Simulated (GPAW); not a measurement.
# BAs: accuracy against cost in an optics calculation

Numerical settings are varied one series at a time, to find where the response of BAs stops changing and what that costs.

Calculated with GPAW 26.7.0; DFT, PBE, plane-wave PAW (GPAW data sets), scalar-relativistic, RPA, optical limit.

Report form: the programs' logs are mostly left out.

## Step 1: The structure

Symmetry: F-43m, No. 216, cubic system. The conventional cell has a = 4.777 Å, b = 4.777 Å, c = 4.777 Å, α = 90.00°, β = 90.00°, γ = 90.00°. As has 4 B at 2.07 Å nearest. Nearest to B lie 4 As at 2.07 Å. Farther neighbours are not listed.

## Step 2: Ground state

First the ground state: is it a metal or has it a gap?

gs.py

```python
from ase import Atoms
from ase.dft.bandgap import bandgap
from gpaw import GPAW, PW, FermiDirac

atoms = Atoms(['As', 'B'],
              cell=[[0.000000000000, 2.388500000000, 2.388500000000],
                    [2.388500000000, 0.000000000000, 2.388500000000],
                    [2.388500000000, 2.388500000000, 0.000000000000]],
              scaled_positions=[[0.750000000000, 0.750000000000, 0.750000000000],
                                [0.000000000000, 0.000000000000, 0.000000000000]],
              pbc=[True, True, True])
atoms.calc = GPAW(mode=PW(500), xc='PBE', kpts={'size': (8, 8, 8), 'gamma': True},
                  occupations=FermiDirac(0.05), maxiter=150, txt='gs.txt')
print('energy (eV)', atoms.get_potential_energy())
print('Fermi level (eV)', atoms.calc.get_fermi_level())
print('valence electrons', atoms.calc.get_number_of_electrons())
print('gap (eV)', bandgap(atoms.calc, output=None)[0])
print('direct gap (eV)', bandgap(atoms.calc, direct=True, output=None)[0])
atoms.calc.write('gs.gpw')
```

Started as:

```sh
$ OMP_NUM_THREADS=1 python gs.py
```

Wall time 3.6 s (1 thread of Arm Neoverse V2, shared host); peak memory 0.12 GiB.

There is a gap, 1.20 eV on this mesh (points off the mesh can give less), so no carriers' term is needed.

## Step 3: Bands for the response

The response needs many more empty bands than the density does.

nscf.py

```python
from ase.dft.bandgap import bandgap
from gpaw import GPAW, FermiDirac

calc = GPAW('gs.gpw').fixed_density(kpts={'size': (12, 12, 12), 'gamma': True}, nbands=34, convergence={'bands': 28},
                                    occupations=FermiDirac(0.001), txt='nscf.txt')
print('gap (eV)', bandgap(calc, output=None)[0])
print('direct gap (eV)', bandgap(calc, direct=True, output=None)[0])
print('top band over the Fermi level (eV)', min(calc.get_eigenvalues(kpt=k)[27] for k in range(len(calc.get_ibz_k_points()))) - calc.get_fermi_level())
calc.write('full.gpw', mode='all')
```

Started as:

```sh
$ OMP_NUM_THREADS=1 python nscf.py
```

The job ended after 33 s (1 thread; peak memory 0.17 GiB).

## Step 4: Dielectric function, RPA

Transitions between filled and empty bands, summed over the zone, give the optical response, so mesh, band count and broadening shape it.

The induced potential is part of this response.

df.py

```python
from gpaw.response.df import DielectricFunction

df = DielectricFunction('full.gpw', frequencies={'type': 'nonlinear', 'domega0': 0.03, 'omega2': 8},
                        ecut=60,
                        eta=0.15,
                        nbands=28,
                        txt='df.txt')
for direction in ['x']:
    df.get_dielectric_function(xc='RPA', direction=direction, filename=f'df_{direction}.csv')
```

Started as:

```sh
$ OMP_NUM_THREADS=1 python df.py
```

It took 3.8 s on 1 thread; peak memory 0.21 GiB.

The Im ε, E ∥ x has structure finer than the step of the table below, so its rows give means over 0.5 eV, whole bins alone (the curve runs from 0 to 15.0 eV). Peaks (eV: height): 5.56: 31.0, 6.60: 21.3.

Values under the direct gap are tails of Lorentzian lines. The Im ε, E ∥ x by photon energy; means over each step:

```tsv
photon energy (eV)	Im ε, E ∥ x
0.5	0.0432
1.0	0.0924
1.5	0.156
2.0	0.252
2.5	0.430
3.0	1.02
3.5	3.81
4.0	8.38
4.5	11.6
5.0	15.6
5.5	25.6
6.0	15.3
6.5	18.5
7.0	11.8
7.5	7.64
8.0	5.16
8.5	4.00
9.0	4.97
9.5	3.41
10.0	2.54
10.5	1.58
11.0	1.61
11.5	1.86
12.0	1.58
12.5	1.41
13.0	1.05
13.5	1.11
14.0	1.10
14.5	0.763
```

## Step 5: K-mesh of the sum at mesh points

A plain sum over mesh points converges slowly, because sharp features of the joint density of states are sampled at few places.

Changes to df.py since step 4:

```diff
@@ -5,3 +5,3 @@
                         eta=0.15,
-                        nbands=28,
+                        nbands=20,
                         txt='df.txt')
```

Each run of this series follows a band step on its own mesh, and only the first axis is run.

```tsv
k-mesh of the sum at mesh points	electronic dielectric constant ε∞, mean over x, y and z (by symmetry where fewer were run)	against the last (%)	curve against the last (%)	time	memory (GiB)
5×5×5	12.01	+27.73	57.3	5 s	0.2
6×6×6	10.77	+14.62	43.9	6.4 s	0.2
9×9×9	9.576	+1.88	25.2	11 s	0.2
12×12×12	9.399	+0.00	0.0	37 s	0.21
```

The curve's departure is the area between Im ε of a run and of the last, over the area under the last, as far as both reach. Times are for 1 thread of Arm Neoverse V2, shared host, the bands' step included.

The Im ε has structure finer than the step of the table below, so its rows give means over 0.5 eV, whole bins alone (the curve runs from 0 to 15.0 eV). Peaks (eV: height): 5×5×5 4.16: 29.9, 5.56: 62.0; 9×9×9 5.56: 36.1, 7.44: 16.2; 12×12×12 5.56: 31.0, 6.60: 21.3.

The runs together. The Im ε by photon energy; means over each step:

```tsv
photon energy (eV)	5×5×5	9×9×9	12×12×12
0.5	0.0685	0.0454	0.0432
1.0	0.148	0.0972	0.0924
1.5	0.258	0.165	0.156
2.0	0.438	0.268	0.252
2.5	0.847	0.467	0.430
3.0	3.44	1.23	1.02
3.5	6.35	3.93	3.81
4.0	18.3	9.74	8.38
4.5	20.0	13.9	11.6
5.0	19.2	14.7	15.6
5.5	46.9	28.6	25.6
6.0	16.6	12.7	15.3
6.5	11.6	10.9	18.5
7.0	3.86	12.0	11.8
7.5	3.62	13.8	7.64
8.0	1.96	7.48	5.16
8.5	2.99	4.23	4.00
9.0	3.78	2.37	4.97
9.5	2.64	2.09	3.41
10.0	3.17	1.93	2.54
10.5	4.47	2.47	1.58
11.0	4.39	2.19	1.61
11.5	2.17	2.22	1.86
12.0	1.94	1.55	1.58
12.5	1.14	1.02	1.41
13.0	1.07	1.18	1.05
13.5	0.713	1.16	1.11
14.0	0.402	0.951	1.10
14.5	0.344	0.846	0.763
```

The last two runs still differ by 1.9 %, so the k-mesh of the sum at mesh points isn't converged to 1 % within this series. The curve still moves by 25 % between the last two runs.

## Step 6: Number of bands

Each empty band adds transitions at higher energy and a little to the static response.

Changes to df.py since step 5:

```diff
@@ -5,3 +5,3 @@
                         eta=0.15,
-                        nbands=20,
+                        nbands=6,
                         txt='df.txt')
```

The other runs of the series differ from it in this setting alone.

```tsv
number of bands	electronic dielectric constant ε∞, mean over x, y and z (by symmetry where fewer were run)	against the last (%)	time	memory (GiB)
6 bands	8.436	-10.25	35 s	0.2
8 bands	9.271	-1.36	35 s	0.2
11 bands	9.369	-0.32	35 s	0.2
18 bands	9.387	-0.13	36 s	0.21
28 bands	9.399	+0.00	37 s	0.21
```

Times are for 1 thread of Arm Neoverse V2, shared host, the bands' step included.

The runs together. The Im ε by photon energy; read off at these points:

```tsv
photon energy (eV)	6 bands	11 bands	28 bands
0.0	0	0	0
0.2	0.0157	0.0168	0.0169
0.4	0.0318	0.0340	0.0341
0.6	0.0485	0.0519	0.0521
0.8	0.0662	0.0709	0.0711
1.0	0.0855	0.0915	0.0918
1.2	0.107	0.114	0.115
1.4	0.131	0.140	0.141
1.6	0.159	0.170	0.170
1.8	0.192	0.205	0.206
2.0	0.232	0.248	0.249
2.2	0.282	0.302	0.303
2.4	0.348	0.374	0.375
2.6	0.439	0.473	0.475
2.8	0.577	0.626	0.628
3.0	0.823	0.906	0.909
3.2	1.40	1.59	1.60
3.4	2.39	2.62	2.63
3.6	4.33	4.66	4.67
3.8	6.56	7.33	7.36
4.0	8.03	8.38	8.41
4.2	9.14	9.47	9.51
4.4	10.4	11.1	11.1
4.6	11.5	12.1	12.2
4.8	13.5	14.2	14.3
5.0	14.0	14.4	14.5
```

From 11 bands on, the result stays within 1 % of the last run, at 96 % of its time.

## Step 7: Local-field cutoff

This series holds local fields. The dielectric matrix grows with this cutoff, and its cost grows faster.

df.py

```python
from gpaw.response.df import DielectricFunction

df = DielectricFunction('full.gpw', frequencies={'type': 'nonlinear', 'domega0': 0.03, 'omega2': 8},
                        ecut=10,
                        eta=0.15,
                        nbands=28,
                        txt='df.txt')
for direction in ['x']:
    df.get_dielectric_function(xc='RPA', direction=direction, filename=f'df_{direction}.csv')
```

The other runs of the series differ from it in this setting alone.

```tsv
local-field cutoff	electronic dielectric constant ε∞, mean over x, y and z (by symmetry where fewer were run)	against the last (%)	main peak (eV)	curve against the last (%)	time	memory (GiB)
10 eV	10.02	+10.27	5.54	13.8	36 s	0.2
20 eV	9.606	+5.75	5.55	10.4	37 s	0.2
40 eV	9.591	+5.58	5.55	10.2	37 s	0.2
60 eV	9.399	+3.47	5.57	6.0	37 s	0.21
100 eV	9.108	+0.26	5.58	0.5	37 s	0.27
150 eV	9.084	+0.00	5.58	0.0	39 s	0.48
```

Times are for 1 thread of Arm Neoverse V2, shared host, the bands' step included.

The Im ε has structure finer than the step of the table below, so its rows give means over 0.5 eV, whole bins alone (the curve runs from 0 to 15.0 eV). Peaks (eV: height): 10 eV 5.56: 33.9, 6.55: 22.9; 60 eV 5.56: 31.0, 6.60: 21.3; 150 eV 5.56: 29.1, 6.60: 21.4.

The runs together. The Im ε by photon energy; means over each step:

```tsv
photon energy (eV)	10 eV	60 eV	150 eV
0.5	0.0473	0.0432	0.0405
1.0	0.101	0.0924	0.0864
1.5	0.171	0.156	0.146
2.0	0.276	0.252	0.235
2.5	0.472	0.430	0.399
3.0	1.11	1.02	0.934
3.5	4.17	3.81	3.46
4.0	9.22	8.38	7.63
4.5	13.0	11.6	10.5
5.0	18.0	15.6	14.1
5.5	28.4	25.6	23.9
6.0	16.3	15.3	15.0
6.5	20.0	18.5	18.3
7.0	11.3	11.8	12.3
7.5	7.58	7.64	8.02
8.0	5.20	5.16	5.40
8.5	4.21	4.00	4.06
9.0	4.95	4.97	5.18
9.5	3.25	3.41	3.66
10.0	2.40	2.54	2.76
10.5	1.56	1.58	1.69
11.0	1.67	1.61	1.66
11.5	1.86	1.86	1.95
12.0	1.55	1.58	1.67
12.5	1.38	1.41	1.49
13.0	1.06	1.05	1.10
13.5	1.12	1.11	1.15
14.0	1.08	1.10	1.14
14.5	0.741	0.763	0.798
```

From 100 eV on, the result stays within 1 % of the last run, at 95 % of its time. The whole curve is within 5 % from 100 eV on. The first run holds no local fields at all, since the cutoff lies under the shortest reciprocal vector.

## Step 8: Results

```json
{"k-mesh of the sum at mesh points": "not converged (9.399, 37 s)", "number of bands": "11 bands (9.369, 35 s)", "local-field cutoff": "100 eV (9.108, 37 s)"}
```

In words: Settings that hold the static response within 1 %: local-field cutoff: 100 eV; number of bands: 11 bands. Not converged here: k-mesh of the sum at mesh points. The static response is most sensitive to the k-mesh of the sum at mesh points, where the cheapest run is off by 27.7 %. For the whole curve within 5 %: local-field cutoff: 100 eV. Converging each setting alone doesn't prove that they hold together. Convergence concerns the numerics only. Excitons and phonon-assisted transitions are missing; PBE gaps are as a rule too small, which pulls the onset down and ε∞ up. The sum runs over mesh points, so small or evenly spaced maxima can still be ripples of the mesh.

[Machine, clock and banner lines and Python warnings are left out of the logs.]

[Logs are printed without paths, hosts, clocks, repeated set-up lines and the standing remarks that a program may print on its own settings, such as how far it seeks lower states.]

[Hosts, paths, dates, database ids (printed as entryN), source tags and the programs' standing remarks are cut or masked in the printed files.]
